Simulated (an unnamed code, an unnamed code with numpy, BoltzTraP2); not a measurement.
# What limits the mobility in NaCoO2, part 2 of 2

Aim: how strongly do carriers in NaCoO2 couple to the lattice, and what mobility can be expected? The cell was relaxed beforehand at this level; its volume lies 4.0 % under that of the starting entry.

unnamed code; DFT LDA, scalar-relativistic, plane waves, PAW.

So far. Step 4 (Deformation potentials): One per cent more volume, by uniform scaling, moves the gap of 0.83 eV by -21 meV. Step 5 (Zone-centre phonons and dielectric response): The ions raise the dielectric constant from 8.28 to 10.9, as means over the axes. At Γ itself the modes leave out the LO-TO term; with it the longitudinal polar modes lie above their transverse partners.

## 6. Polaron and mobility models (continued)

Isotropic Froehlich model, one effective LO mode; binding, v, w, mass and radius near 0 K, while the mobility takes v and w at 300 K. Polarons, by row:

```
 carrier  Froehlich alpha  alpha hw (meV)  Feynman binding energy (meV)     v     w  model mass v²/w² (band masses)  radius (Å)  Hellwarth mobility at 300 K (cm²/Vs)
electron            0.437            29.8                          30.1  2.99  2.89                            1.07        26.9                                  99.8
    hole            0.901            61.5                          62.5  3.05  2.83                            1.16           9                                  11.7
```

300 K, model. Table of mobility by carriers; values in cm²/Vs:

```
carriers (cm^-3)  electron, mobility  hole, mobility
          1.0e15                 206            28.9
          1.0e16                 200            28.6
          1.0e17                 171            26.9
          1.0e18                 103            20.5
          1.0e19                49.6            10.4
          1.0e20                40.2             5.5
```

Models at n = N_ionised = 1e16 cm^-3; no intervalley or optical deformation scattering. Electron mobility against temperature; values in cm²/Vs:

```
temperature (K)  Hellwarth polaron  acoustic  polar optical  impurity  total
            100               8060      9520          58800      6050   2610
            150                825      5180           4200      9880   1500
            200                280      3370           1060     14100    673
            300               99.8      1830            239     23500    200
            400               60.6      1190            108     33900   96.4
            500                 45       851           66.6     45200   60.9
            700               31.6       514           39.1     70100     36
```

Models at n = N_ionised = 1e16 cm^-3; no intervalley or optical deformation scattering. The hole mobility by temperature; values in cm²/Vs:

```
temperature (K)  Hellwarth polaron  acoustic  polar optical  impurity  total
            100                945      3130           7560      2700    916
            150               96.5      1710            540      4510    330
            200               32.7      1110            136      6510    113
            300               11.7       603           30.7     11000   28.6
            400                7.1       392           13.9     16000   13.3
            500               5.29       280           8.56     21500   8.27
            700               3.75       169           5.03     33600   4.87
```

Formulas: α = (e²/4πε₀ħ)(1/ε∞ − 1/ε₀)√(m/2ħω) with the density-of-states mass of one valley; Feynman's variational v and w at temperature (Ōsaka), with Hellwarth's mobility on the conductivity mass; acoustic rate ∝ D² kT g(E)/C; Brooks–Herring impurities; elastic rates added at each energy, and the polar term solved with its in-scattering on Rode's ladder of energies E ± ħω; hydrogenic level 13.6 eV · m/ε₀² on the conductivity mass. The relaxation-time rows were computed again from the same inputs, since a first pass had left out the in-scattering and read low.

The models took:

| Quantity | Value |
| --- | --- |
| masses from | DFT LDA, scalar-relativistic, plane waves, PAW  |
| coupling from | DFT LDA, scalar-relativistic, plane waves, PAW  |
| ε∞ | 8.278  |
| ε static | 10.86  |
| LO energy | 68.28 meV, effective (Hellwarth-Biaggio B) |
| longitudinal modulus | 327 GPa |
| potential reference | deepest semicore band  |
| electron DOS mass | 1.16 m_e, one valley and band |
| electron conductivity mass | 1.06 m_e |
| electron valleys or bands | 6  |
| electron deformation potential | 2.87 eV (0.5 at least) |
| hole DOS mass | 4.93 m_e, one valley and band |
| hole conductivity mass | 4 m_e |
| hole valleys or bands | 6  |
| hole deformation potential | 0.87 eV (0.5 at least) |

## 7. What came out

```json
{"electron polaron": "α = 0.437, binding 30.1 meV, Hellwarth mobility (polar modes) 99.8 cm²/Vs at 300 K", "hole polaron": "α = 0.901, binding 62.5 meV, Hellwarth mobility (polar modes) 11.7 cm²/Vs at 300 K", "electron mobility, model, 300 K, 1e17 cm⁻³": "171 cm²/Vs", "hole mobility, model, 300 K, 1e17 cm⁻³": "26.9 cm²/Vs", "Fröhlich estimate of the gap shift": "-91.3 meV, zero-point, weak-coupling estimate"}
```

**Reading.** The relaxation-time mobilities include in-scattering, computed again from the inputs after a first pass without it. Both carriers couple weakly to the polar modes (α under 1), and a band picture holds. The continuum model cannot tell whether a carrier traps itself on a few atoms, as holes do in many halides and oxides. Two models stand side by side: the polaron model dresses the carrier and counts polar modes alone, while the relaxation-time model keeps the bare mass and adds acoustic and impurity scattering, so their mobilities need not agree. Hellwarth's formula also reads low where kT is well under the phonon energy, by about 3kT/2ħω. For electrons at 300 K and 1e16 cm⁻³ the polar optical scattering limits the model's mobility. For holes at 300 K and 1e16 cm⁻³ the polar optical scattering limits the model's mobility. The masses differ strongly by direction, which one averaged mobility hides. These are closed-form models on parabolic, isotropic bands, good for trends. They leave out intervalley, optical deformation and piezoelectric scattering, so where polar coupling is weak the mobilities can be several times too high, for holes up to ten times. Semilocal functionals usually give gaps that are too small, and light masses that are too light along with them. Heavy hole masses rest on level differences of a few meV, which the changing plane-wave count disturbs at this cutoff; they can be off by a quarter. Below cubic symmetry pressure strains the axes unequally, so the pressure coefficient is built from the potentials along the axes and differs from −a/B.

Calculation against experiment:

| quantity | measured | LDA |
| --- | --- | --- |
| lattice constant a (Å) | 2.88826 | 2.858 (-1.1 %) |
| lattice constant c (Å) | 15.5989 | 15.067 (-3.4 %) |
| Raman mode, Eg, in-plane O vibration (cm⁻¹) | 486.5 | 489 (+0.4 %) |
| Raman mode, A1g, out-of-plane O … (cm⁻¹) | 586.4 | 596 (+1.7 %) |

Measured values from arxiv:cond-mat/0505668 (2005) and arxiv:cond-mat/0602489 (2006).

How well it matches: The lattice constant a is off by -1.1 %. The lattice constant c is off by -3.4 %. The Raman mode is off by +0.4 %. The Raman mode is off by +1.7 %. The magnetic state of these runs (no moments) need not be that of the sample, so the match is not graded. Zero-point motion and thermal expansion (measured at up to 300 K) are not in the computed lattice constants and Raman mode.

Wall times in the study that this comes from, which may hold more runs than are used here (unnamed code, LDA, NaCoO2, 4 atoms, k-mesh 12×12×12, cutoff 420 eV), all on 2 threads of AMD EPYC 9R45 (Zen 5), shared host:

| run | wall time |
| --- | --- |
| cell relaxation | 5.1 s |
| SCF and states at listed k-points, from a saved state | 1.9 s |
| DFPT phonons | 1.9 min |

[Launcher and loader lines and one remark on files are left out of these logs.]

[Logs are printed without paths, hosts, clocks, repeated set-up lines and the standing remarks that a program may print on its own settings, such as how far it seeks lower states.]

[Hosts, paths, dates, database ids (printed as entryN), source tags and the programs' standing remarks are cut or masked in the printed files.]
